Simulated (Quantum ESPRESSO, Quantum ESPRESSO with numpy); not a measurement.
## SrO: polar coupling, polarons and model mobilities

Wanted: Fröhlich constants, polaron energies and a first estimate of mobilities in SrO.

Method: DFT PBE, scalar-relativistic, plane waves, PseudoDojo norm-conserving pseudopotentials, table sr-pbe-0.4.1-standard, in Quantum ESPRESSO 7.5.

The database entry behind the starting cell differs from later determinations by our own check (about 0.5 % short), so it need not match the best structure at ambient conditions.

**1. Set-up**

It takes space group Fm-3m (No. 225, cubic). Conventional cell: a = 5.133 Å, b = 5.133 Å, c = 5.133 Å, α = 90.00°, β = 90.00°, γ = 90.00°. Nearest to Sr lie 6 O at 2.57 Å. Nearest to O lie 6 Sr at 2.57 Å. Farther neighbours and most contacts between anions are not listed.

**2. Ground state**

The self-consistent density of the unstrained cell, on which its band runs build.

scf.in

```
&CONTROL
  calculation = 'scf'
  prefix      = 'x'
  outdir      = './tmp'
  pseudo_dir  = './pseudo'
  tprnfor     = .true.
  tstress     = .true.
/
&SYSTEM
  ibrav       = 0
  nat         = 2
  ntyp        = 2
  ecutwfc     = 84.0
  occupations = 'fixed'
  nbnd        = 10
/
&ELECTRONS
  conv_thr         = 1.0d-12
  mixing_beta      = 0.7
  electron_maxstep = 100
/
ATOMIC_SPECIES
 Sr     87.6200  Sr.upf
 O      15.9990  O.upf
CELL_PARAMETERS angstrom
     0.000000000    2.566300000    2.566300000
     2.566300000    0.000000000    2.566300000
     2.566300000    2.566300000    0.000000000
ATOMIC_POSITIONS crystal
 Sr     0.500000000   0.500000000   0.500000000
 O      0.000000000   0.000000000   0.000000000
K_POINTS automatic
 8 8 8 0 0 0
```

Started as:

```bash
OMP_NUM_THREADS=1 mpirun -n 4 pw.x -nk 4 -in scf.in > scf.out
```

What it wrote:

```text
Program PWSCF v.7.5

     This program is part of the open-source Quantum ESPRESSO suite
     for quantum simulation of materials; please cite
         "P. Giannozzi et al., J. Phys.:Condens. Matter 21 395502 (2009);
         "P. Giannozzi et al., J. Phys.:Condens. Matter 29 465901 (2017);
         "P. Giannozzi et al., J. Chem. Phys. 152 154105 (2020);
     in publications or presentations arising from this work. More details at

     Message from routine setup:
[...]
Total force =     0.000000     Total SCF correction =     0.000000

     Computing stress (Cartesian axis) and pressure

          total   stress  (Ry/bohr**3)                   (kbar)     P=       30.98
   0.00021059   0.00000000   0.00000000           30.98        0.00        0.00
   0.00000000   0.00021059   0.00000000            0.00       30.98        0.00
   0.00000000   0.00000000   0.00021059            0.00        0.00       30.98

     Writing all to output data dir ./tmp/x.save/ :
     XML data file, charge density, pseudopotentials, collected wavefunctions

   JOB DONE.
[key lines of the parts left out:]
!    total energy              =    -101.78263184 Ry
convergence has been achieved in  14 iterations
```

It took 4.8 s on 4 MPI ranks of Intel Xeon 6975P-C (Granite Rapids), shared host; peak memory 0.08 GiB; 18 s of CPU time.

Numbers from this step:

```
free energy                  : -1384.8233 eV
energy per atom              : -692.4116 eV
volume per atom              : 16.90 Å³
pressure                     : 3.098 GPa
gap on the ground-state mesh : 3.320 eV
```

At this level the gap is 3.32 eV on the k-mesh of the self-consistent run, which can miss the band edges.

**3. Curvature at the band edges**

Central differences along 13 directions give the curvature at each extremum. Two step lengths are used, which the caption names.

bands.in

```
&CONTROL
  verbosity = 'high'
  calculation = 'bands'
  prefix      = 'x'
  outdir      = './tmp'
  pseudo_dir  = './pseudo'
/
&SYSTEM
  nbnd = 16
  ibrav       = 0
  nat         = 2
  ntyp        = 2
  ecutwfc     = 84.0
  occupations = 'fixed'
/
&ELECTRONS
  diago_full_acc = .true.
  diago_thr_init = 1.0d-9
  conv_thr         = 1.0d-12
  mixing_beta      = 0.7
  electron_maxstep = 100
/
ATOMIC_SPECIES
 Sr     87.6200  Sr.upf
 O      15.9990  O.upf
CELL_PARAMETERS angstrom
     0.000000000    2.566300000    2.566300000
     2.566300000    0.000000000    2.566300000
     2.566300000    2.566300000    0.000000000
ATOMIC_POSITIONS crystal
 Sr     0.500000000   0.500000000   0.500000000
 O      0.000000000   0.000000000   0.000000000
K_POINTS crystal
 212
   0.000000000 -0.500000000 -0.500000000 1
   0.000000000 -0.483662427 -0.483662427 1
   0.016337573 -0.500000000 -0.483662427 1
   0.016337573 -0.483662427 -0.500000000 1
   0.011552409 -0.488447591 -0.476895182 1
  -0.011552409 -0.488447591 -0.500000000 1
   0.011552409 -0.476895182 -0.488447591 1
  -0.011552409 -0.500000000 -0.488447591 1
      [... 204 more points cut here ...]
```

Started as:

```bash
OMP_NUM_THREADS=1 mpirun -n 4 pw.x -nk 4 -in bands.in > bands.out
```

What it wrote:

```text
[banner, memory and clock lines left out]
Program PWSCF v.7.5

     Atomic positions and unit cell read from directory:
     ./tmp/x.save/

     Message from routine setup:
     using ibrav=0 with symmetry is DISCOURAGED, use correct ibrav instead

     G-vector sticks info

     bravais-lattice index     =            0
     lattice parameter (alat)  =       6.8584  a.u.
     unit-cell volume          =     228.1124 (a.u.)^3
     number of atoms/cell      =            2
     number of atomic types    =            2
     number of electrons       =        16.00
[...]
k =-0.6840-0.0000 0.0000 (  2958 PWs)   bands (ev):

   -24.0236  -6.9788  -6.7361  -6.2058  -6.2058   7.6879   8.0192   8.0192
[...]
k =-0.7071 0.0231 0.0000 (  2958 PWs)   bands (ev):

[...]
k =-0.7071 0.0000 0.0231 (  2958 PWs)   bands (ev):

[...]
[... levels at further points cut ...]
          k =-0.6804-0.0267-0.0267 (  2969 PWs)   bands (ev):

   -24.0237  -7.0210  -6.7319  -6.2029  -6.1625   7.6831   7.9909   8.0047
    11.4611  16.0115  18.2602  18.3876  19.2514  19.5015  21.9309  24.5973

     XML data file, pseudopotentials, collected wavefunctions
```

The job ended after 16 s (4 MPI ranks; peak memory 0.08 GiB).

This step gave:

| Item | Value |
| --- | --- |
| gap | 3.320 eV |
| least direct gap at the extrema | 3.394 eV |

Principal masses from central differences at 0.008 and 0.03 1/Å; none where several bands meet, where no mass tensor could be fitted or where the gap at the point is too small for a parabola; 0.04 and 0.08 1/Å away from Γ, extrapolated to zero step, since the plane-wave count jumps with k. Band extrema:

```tsv
band	point	k1	k2	k3	valleys in the zone	degeneracy	E - E_VBM (eV)	direct gap there (eV)	m1 (m_e)	m2 (m_e)	m3 (m_e)	DOS mass of one valley (m_e)	conductivity mass (m_e)	non-parabolicity (1/eV)
conduction	X	0	0.5	0.5	3	1	3.32	3.394	0.398	0.398	1.22	0.578	0.514	-
conduction	Γ	0	0	0	1	1	4.059	4.059	0.341	0.341	0.341	0.341	0.341	-
valence	Γ	0	0	0	1	3	0	4.059	-	-	-	-	-	-
valence	X	0	0.5	0.5	3	2	-0.0744	3.394	-	-	-	-	-	-
```

The refined gap is 3.320 eV, within a few meV of the value on the ground-state mesh. The valence top is threefold here, which spin–orbit coupling would split.

**4. Deformation potentials**

Levels of different cells share no zero. Differences between bands need none; single edges are taken against the potential at the nuclei and a deep semicore band.

This step: DFT PBE, scalar-relativistic, plane waves, PseudoDojo norm-conserving pseudopotentials, table sr-pbe-0.4.1-standard (Quantum ESPRESSO with numpy post-processing).

Numbers from this step:

```yaml
bulk_modulus: 98.8 GPa
conduction_volume_potential: 4.664 eV, from the deepest semicore band
valence_volume_potential: 4.182 eV, from the deepest semicore band
c11: 191.3 GPa
c12: 52.4 GPa
c44: 54.4 GPa
shear_deformation_potential_b: -1.194 eV (Bir-Pikus, valence band at Γ)
shear_deformation_potential_d: -1.241 eV (Bir-Pikus, valence band at Γ)
u_of_the_x_valleys: 3.636 eV, Herring-Vogt Xi_u of that conduction valley
effective_acoustic_potentials: 5.31, 4.9 eV, electrons and holes, as the scattering model takes them: the volume part, with a shear part where a uniaxial potential or b and d were obtained; below cubic symmetry the r.m.s. over the strain directions that were run, each counted once
volume_deformation_potential_of_the_gap: 0.482 eV, dE_gap/dlnV
pressure_coefficient_of_the_gap: -4.9 meV/GPa
```

Central differences at +-0.01; hydro per unit volume strain; trig: xy = yz = xz; mean over a degenerate set; potential at the nuclei: smooth potential under a Gaussian of 0.2 Å, mean over atoms; neither reference gives absolute potentials. Deformation, by row:

```tsv
strain	band	point	kx (Å⁻¹)	ky (Å⁻¹)	kz (Å⁻¹)	dE/d(strain), from the electrostatic potential at the nuclei (eV)	the same from the deepest semicore band (eV)	lowest branch less the mean (eV)	highest branch less the mean (eV)
hydro	conduction	X	-1.224	0	0	3.575	4.664	-	-
hydro	valence	Γ	0	0	0	3.093	4.182	0	0
zz	conduction	X	-1.224	0	0	2.361	3.449	-	-
zz	conduction	X	0	0	-1.224	5.997	7.085	-	-
zz	valence	Γ	0	0	0	3.093	4.181	-2.388	1.194
trig	conduction	X	-1.224	0	0	-0.034	-0.03	-	-
trig	valence	Γ	0	0	0	0.009	0.014	-4.298	2.149
```

One per cent more volume, by uniform scaling, moves the gap of 3.32 eV by +5 meV.

**5. Linear response at Γ**

Polar scattering is set by the two dielectric constants and the longitudinal optical modes, which linear response at the zone centre gives.

This step: DFT PBE, scalar-relativistic, plane waves, PseudoDojo norm-conserving pseudopotentials, table sr-pbe-0.4.1-standard (Quantum ESPRESSO 7.5).

ph.in

```
phonons
&INPUTPH
  prefix = 'x'
  outdir = './tmp'
  fildyn = 'g.dyn'
  tr2_ph = 1.0d-16
  epsil  = .true.
/
0.000000000 0.000000000 0.000000000
```

scf.in is that of step 2.

Started as:

```bash
OMP_NUM_THREADS=1 mpirun -n 4 ph.x -nk 4 -in ph.in > ph.out
```

What it wrote:

```text
[banner, memory and clock lines left out]
Program PHONON v.7.5

     ./tmp/x.save/

     IMPORTANT: XC functional enforced from input :
     Exchange-correlation= PBE
                           (   1   4   3   4   0   0   0)
     Any further DFT definition will be discarded
     Please, verify this is what you really want

     G-vector sticks info

     Reading collected, re-writing distributed wavefunctions in ./tmp/

     Number and degeneracy of irreps per q-point
       N         xq(1)         xq(2)         xq(3)   N irreps
[...]
freq (    1) =       0.189118 [THz] =       6.308300 [cm-1]
     freq (    2) =       0.189118 [THz] =       6.308300 [cm-1]
     freq (    3) =       0.189118 [THz] =       6.308300 [cm-1]
     freq (    4) =       6.310697 [THz] =     210.502209 [cm-1]
     freq (    5) =       6.310697 [THz] =     210.502209 [cm-1]
     freq (    6) =       6.310697 [THz] =     210.502209 [cm-1]
 **************************************************************************

     Mode symmetry, O_h (m-3m)  point group:

     freq (   1-   3) =          6.3  [cm-1]   --> T_1u G_15  G_4- I
     freq (   4-   6) =        210.5  [cm-1]   --> T_1u G_15  G_4- I
```

Elapsed: 59 s, on 4 MPI ranks; peak memory 0.4 GiB.

Numbers from this step:

| Property | Result |
| --- | --- |
| Γ frequencies | 6.31, 6.31, 6.31, 210.5, 210.5, 210.5 cm⁻¹ (negative: imaginary), no sum rule, no LO-TO term |
| Γ symmetry | T_1u G_15 G_4- I, T_1u G_15 G_4- I, T_1u G_15 G_4- I, T_1u G_15 G_4- I, T_1u G_15 G_4- I, T_1u G_15 G_4- I |

ε∞:

```
3.78 0.00 0.00
0.00 3.78 0.00
0.00 0.00 3.78
```

Born charge (rows field, columns displacement), before the sum rule (e), principal values of the symmetric part by kind of site:

```tsv
atom	atoms with these values	low	middle	high	mean
Sr1	1	2.46	2.46	2.46	2.46
O2	1	-2.46	-2.46	-2.46	-2.46
```

In full for O2:

```
-2.46  0.00  0.00
 0.00 -2.46  0.00
 0.00  0.00 -2.46
```

Normalised displacements of the dynamical-matrix file; no sum rule. Modes at Γ, with each element's share of the kinetic energy:

```tsv
mode	frequency (cm⁻¹)	symmetry	Sr %	O %
1	6.3	T_1u G_15 G_4- I	85	15
2	6.3	T_1u G_15 G_4- I	85	15
3	6.3	T_1u G_15 G_4- I	85	15
4	210.5	T_1u G_15 G_4- I	15	85
5	210.5	T_1u G_15 G_4- I	15	85
6	210.5	T_1u G_15 G_4- I	15	85
```

Displacements in mode 6 (210.5 cm⁻¹), the largest set to 1:
```
Sr1  0.18 -0.12 -0.16
O2  -1.00  0.68  0.87
```

The ε∞ is isotropic, 3.78. Mean Born charge (rows field, columns displacement), before the sum rule: Sr1 2.46, O2 -2.46 e.

**6. Modes, infrared intensities and the static constant**

The dynamical matrix is diagonalised with the sum rule, and the modes' dipoles give the ionic part of the static constant.

dynmat.in

```
&INPUT
  fildyn = 'g.dyn'
  asr    = 'simple'
  fileig = 'dynmat.eig'
  lperm  = .true.
/
```

Started as:

```bash
dynmat.x -in dynmat.in > dynmat.out
```

What it wrote:

```text
[banner, memory and clock lines left out]
Program DYNMAT v.7.5

     Reading Dynamical Matrix from file g.dyn
     ...Force constants read
     ...epsilon and Z* read
     A direction for q was not specified:TO-LO splitting will be absent

     Polarizability (A^3 units)
     multiply by 0.518643 for Clausius-Mossotti correction
         7.489657    0.000000    0.000000
         0.000000    7.489657    0.000000
         0.000000    0.000000    7.489657

     IR activities are in (D/A)^2/amu units

# mode   [cm-1]    [THz]      IR
    1     -0.00   -0.0000    0.0000
    2     -0.00   -0.0000    0.0000
    3      0.00    0.0000    0.0000
    4    210.10    6.2987   10.2851
    5    210.10    6.2987   10.2851
    6    210.10    6.2987   10.2851

Electronic dielectric permittivity tensor (relative, adimensional)
[...]
... with zone-center polar mode contributions
[...]
0.000000   18.485383    0.000000
        -0.000000    0.000000   18.485383
```

The job ended after 0.61 s (1 thread; peak memory 0.4 GiB).

Numbers from this step:

```yaml
frequencies: 0, 0, 0, 210.1, 210.1, 210.1 cm⁻¹
```

Unit eigenvectors of the mass-weighted matrix after the sum rule; no LO-TO term. Modes at Γ, with each element's share of the kinetic energy:

```tsv
mode	frequency (cm⁻¹)	symmetry	Sr %	O %
1	0.0	T_1u G_15 G_4- I	85	15
2	0.0	T_1u G_15 G_4- I	85	15
3	0.0	T_1u G_15 G_4- I	85	15
4	210.1	T_1u G_15 G_4- I	15	85
5	210.1	T_1u G_15 G_4- I	15	85
6	210.1	T_1u G_15 G_4- I	15	85
```

Each mode apart, no LO-TO term. Lines of the infrared spectrum (strongest = 100):

```tsv
position (cm⁻¹)	lines merged	label	IR intensity, relative
210	3	T_1u G_15 G_4- I	100
```

ε₀ (ions relaxed, fixed cell):

```
18.49  0.00  0.00
 0.00 18.49  0.00
 0.00  0.00 18.49
```

The highest mode in this list at Γ, 210.1 cm⁻¹, is mostly motion of O (85 % of the kinetic energy). The infrared spectrum is led by the line at 210 cm⁻¹ (T_1u G_15 G_4- I).

**7. Zone-centre modes with the field of longitudinal waves**

dynmat.in

```
&INPUT
  fildyn = 'g.dyn'
  asr    = 'simple'
  fileig = 'dynmat.eig'
  q(1)   = 1.0
  q(2)   = 0.0
  q(3)   = 0.0
/
```

Started as:

```bash
dynmat.x -in dynmat.in > dynmat.out
```

What it wrote:

```text
[banner, memory and clock lines left out]
Program DYNMAT v.7.5

     Reading Dynamical Matrix from file g.dyn
     ...Force constants read
     ...epsilon and Z* read

     Polarizability (A^3 units)
     multiply by 0.518643 for Clausius-Mossotti correction
         7.489657    0.000000    0.000000
         0.000000    7.489657    0.000000
         0.000000    0.000000    7.489657

     IR activities are in (D/A)^2/amu units

# mode   [cm-1]    [THz]      IR
    1     -0.00   -0.0000    0.0000
    2      0.00    0.0000    0.0000
    3      0.00    0.0000    0.0000
    4    210.10    6.2987   10.2851
    5    210.10    6.2987   10.2851
    6    464.36   13.9210   10.2851
```

Run time: 0.61 s. Hardware: 1 thread; peak memory 0.4 GiB.

Numbers from this step:

```
frequencies : 0, 0, 0, 210.1, 210.1, 464.4 cm⁻¹
```

**8. Polaron and mobility models**

The masses and dielectric data now enter closed formulas: Feynman's polaron for polar coupling, and, with the potentials and the stiffness, relaxation times for acoustic, polar and impurity scattering.

This step: DFT PBE, scalar-relativistic, plane waves, PseudoDojo norm-conserving pseudopotentials, table sr-pbe-0.4.1-standard (Quantum ESPRESSO with numpy post-processing).

This step gave:

| Quantity | Value |
| --- | --- |
| electron hydrogenic level | 20.5 meV, effective-mass donor or acceptor, conductivity mass and static constant |
| electron bohr radius | 19 Å |
| hole hydrogenic level | 53.1 meV, effective-mass donor or acceptor, conductivity mass and static constant |
| hole bohr radius | 7.34 Å |
| Wannier exciton binding | 352, 14.8 meV, with eps_inf and with eps_static |

Parabolic valleys; elastic rates added, polar scattering with in-scattering (Rode's ladder). Electrons at 300 K, model:

```tsv
n = N_ionised (cm^-3)	mobility (cm²/Vs)	|S| (uV/K)	conductivity (S/cm)	power factor (uW/cm K²)
1.00e15	60.8	1060	0.00974	0.0109
1.00e16	60.6	861	0.0971	0.0721
1.00e17	59.7	664	0.956	0.421
1.00e18	55.3	468	8.87	1.95
1.00e19	45.4	277	72.8	5.57
1.00e20	32.2	115	517	6.78
```

Isotropic Froehlich model, one effective LO mode; binding, v, w, mass and radius near 0 K, while the mobility takes v and w at 300 K. Polarons, by row:

```tsv
carrier	Froehlich alpha	alpha hw (meV)	Feynman binding energy (meV)	v	w	model mass v²/w² (band masses)	radius (Å)	Hellwarth mobility at 300 K (cm²/Vs)
electron	2.46	141	147	3.28	2.6	1.59	16.8	19.9
hole	4.83	278	303	3.95	2.12	3.47	5.62	1.95
```

300 K, model. Table of mobility, electron, mobility by carriers:

```tsv
carriers (cm^-3)	mobility, electron, mobility (cm²/Vs)
1.0e15	60.8
1.0e16	60.6
1.0e17	59.7
1.0e18	55.3
1.0e19	45.4
1.0e20	32.2
```

Models at n = N_ionised = 1e16 cm^-3; no intervalley or optical deformation scattering. The electron mobility by temperature; values in cm²/Vs:

```tsv
temperature (K)	Hellwarth polaron	acoustic	polar optical	impurity	total
100	747	8950	7460	26200	2960
150	113	4870	776	42700	628
200	46.4	3160	233	60800	211
300	19.9	1720	63.4	1.0e5	60.6
400	13.4	1120	32.2	1.5e5	31.1
500	10.6	800	21.6	1.9e5	20.9
700	8.18	483	14	3.0e5	13.5
```

Models at n = N_ionised = 1e16 cm^-3; no intervalley or optical deformation scattering. Hole mobility, Hellwarth polaron against temperature:

```tsv
temperature (K)	hole mobility, Hellwarth polaron (cm²/Vs)
100	76
150	11.6
200	4.65
300	1.95
400	1.33
500	1.1
700	0.916
```

Formulas: α = (e²/4πε₀ħ)(1/ε∞ − 1/ε₀)√(m/2ħω) with the density-of-states mass of one valley; Feynman's variational v and w at temperature (Ōsaka), with Hellwarth's mobility on the conductivity mass; acoustic rate ∝ D² kT g(E)/C; Brooks–Herring impurities; elastic rates added at each energy, and the polar term solved with its in-scattering on Rode's ladder of energies E ± ħω; hydrogenic level 13.6 eV · m/ε₀² on the conductivity mass.

The models took:

| Property | Result |
| --- | --- |
| masses from | DFT PBE, scalar-relativistic, plane waves, PseudoDojo norm-conserving pseudopotentials, table sr-pbe-0.4.1-standard  |
| coupling from | DFT PBE, scalar-relativistic, plane waves, PseudoDojo norm-conserving pseudopotentials, table sr-pbe-0.4.1-standard  |
| ε∞ | 3.784  |
| ε static | 18.49  |
| LO energy | 57.57 meV, effective (Hellwarth-Biaggio B) |
| longitudinal modulus | 179.3 GPa |
| potential reference | deepest semicore band  |
| electron DOS mass | 0.578 m_e, one valley and band |
| electron conductivity mass | 0.514 m_e |
| electron valleys or bands | 3  |
| electron deformation potential | 5.31 eV (0.5 at least) |
| hole DOS mass | 2.24 m_e, one valley and band |
| hole conductivity mass | 1.33 m_e |
| hole valleys or bands | 3  |

**9. Results**

| Quantity | Value |
| --- | --- |
| electron polaron | α = 2.46, binding 147 meV, Hellwarth mobility (polar modes) 19.9 cm²/Vs at 300 K |
| hole polaron | α = 4.83, binding 303 meV, Hellwarth mobility (polar modes) 1.95 cm²/Vs at 300 K |
| electron mobility, model, 300 K, 1e17 cm⁻³ | 59.7 cm²/Vs |
| electron hydrogenic level | 20.5 meV, effective-mass donor or acceptor, conductivity mass and static constant |
| electron bohr radius | 19 Å |
| hole hydrogenic level | 53.1 meV, effective-mass donor or acceptor, conductivity mass and static constant |
| hole bohr radius | 7.34 Å |
| Wannier exciton binding | 352, 14.8 meV, with eps_inf and with eps_static |

What this shows: Both carriers couple with intermediate strength, and form large polarons of raised mass. No relaxation-time mobility is given for the hole: its polar coupling is too strong for a scattering picture. The continuum model cannot tell whether a carrier traps itself on a few atoms, as holes do in many halides and oxides. Two models stand side by side: the polaron model dresses the carrier and counts polar modes alone, while the relaxation-time model keeps the bare mass and adds acoustic and impurity scattering, so their mobilities need not agree. Hellwarth's formula also reads low where kT is well under the phonon energy, by about 3kT/2ħω. For electrons at 300 K and 1e16 cm⁻³ the polar optical scattering limits the model's mobility. These are closed-form models on parabolic, isotropic bands, good for trends. They leave out intervalley, optical deformation and piezoelectric scattering, so where polar coupling is weak the mobilities can be several times too high, for holes up to ten times. Semilocal functionals usually give gaps that are too small, and light masses that are too light along with them. Spin–orbit coupling is left out, which can shift and split bands of the heavier elements.

[Launcher and loader lines and one remark on files are left out of these logs.]

[Logs are printed without paths, hosts, clocks, repeated set-up lines and the standing remarks that a program may print on its own settings, such as how far it seeks lower states.]

[Hosts, paths, dates, database ids (printed as entryN), source tags and the programs' standing remarks are cut or masked in the printed files.]
